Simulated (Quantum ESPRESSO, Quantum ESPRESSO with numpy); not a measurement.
# InP: pressure against V/V0, fitted and tested on a withheld row

The database entry behind the starting cell differs from later determinations by our own check (0.1 to 0.3 % short, probably kX units), so it need not match the best structure at ambient conditions.

System: InP, 1 In and 1 P in the cell, space group F-43m. Cell as run: a = 4.143, b = 4.143, c = 4.143 Å, angles 60.0, 60.0, 60.0°, 2 atoms. From the study “InP: band edges against volume”.

Method: DFT PBEsol, scalar-relativistic, plane waves, GBRV ultrasoft pseudopotentials (Quantum ESPRESSO 7.5). Settings shared by all rows: cutoff 40 Ry, 8×8×8 k-mesh. A parabola through the 5 volumes nearest rest with the conduction minimum at Γ gives dE_g/dlnV = -5.27 eV at V/V0 = 1, and the pressures give a bulk modulus of 69 GPa there, so the gap moves by 76 meV/GPa. Semilocal functionals usually give gaps that are too small, and light masses that are too light along with them. Spin–orbit coupling is left out, which can shift and split bands of the heavier elements.

Symmetry fixes shape and sites; hole masses are thermal values and scatter by a few per cent.

Computed values, one withheld:

| V/V0 | pressure (GPa) |
| --- | --- |
| 0.88 | 11.78 |
| 0.91 | 8.06 |
| 0.94 | 4.91 |
| 0.96 | 3.09 |
| 0.98 | 1.46 |
| 1 | 0.00 |
| 1.02 | ? |
| 1.04 | -2.47 |
| 1.06 | -3.51 |

Q: Choose a law, fit it, and give the withheld pressure (V/V0 = 1.02).

**Law.** The bulk modulus is B = −dP/d ln V, and it changes with volume, so the pressure is fitted as a parabola in u = ln(V/0.98). In symbols, P = c0 + c1 u + c2 u², with pressure in GPa.

**Fit.** Least squares on 8 rows gives c0 = 1.4399, c1 = -76.6399 and c2 = 177.768.

| V/V0 | u | computed | fit | computed − fit |
| --- | --- | --- | --- | --- |
| 0.88 | -0.10763 | 11.78 | 11.748 | 0.032 |
| 0.91 | -0.074108 | 8.06 | 8.096 | -0.036 |
| 0.94 | -0.041673 | 4.91 | 4.942 | -0.032 |
| 0.96 | -0.020619 | 3.09 | 3.096 | -0.006 |
| 0.98 | 0 | 1.46 | 1.440 | 0.020 |
| 1 | 0.020203 | 0.00 | -0.036 | 0.036 |
| 1.04 | 0.059423 | -2.47 | -2.487 | 0.017 |
| 1.06 | 0.078472 | -3.51 | -3.479 | -0.031 |

At V = 0.98, where u = 0, the slope gives B = −dP/d ln V = 76.6 GPa. The fit crosses zero pressure at u = 0.0197, V = 0.9995.

**Prediction.** At V/V0 = 1.02, u = 0.040005, so the law predicts -1.342 GPa. The computed value is -1.30 GPa, 0.042 above the prediction. The row lies between fitted rows, so this is an interpolation. The miss is 1.5 times the rms residual of the fit, 0.028.

Measured cost of this study's runs, whether or not they are used above (Quantum ESPRESSO's pw.x, PBEsol, InP, 2 atoms, cutoff 40 Ry), all on 4 MPI ranks of Arm Neoverse V2, shared host:

| run | k-mesh | dense mesh | runs | wall time |
| --- | --- | --- | --- | --- |
| SCF | 6×6×6 | – | 1 | 2.4 s |
| cell relaxation | 8×8×8 | – | 1 | 12 s |
| SCF | 8×8×8 | – | 10 | 3.4 to 5.3 s each |
| states at fixed density | 14×14×14 | 14×14×14 | 9 | 8.3 to 13 s each |
| bands at fixed density | – | – | 18 | 4.4 to 12 s each |

Each time is that of one step. Some steps read the files of earlier runs, which need not all be listed here.

[Hosts, paths, dates, database ids (printed as entryN), source tags and the programs' standing remarks are cut or masked in the printed files.]
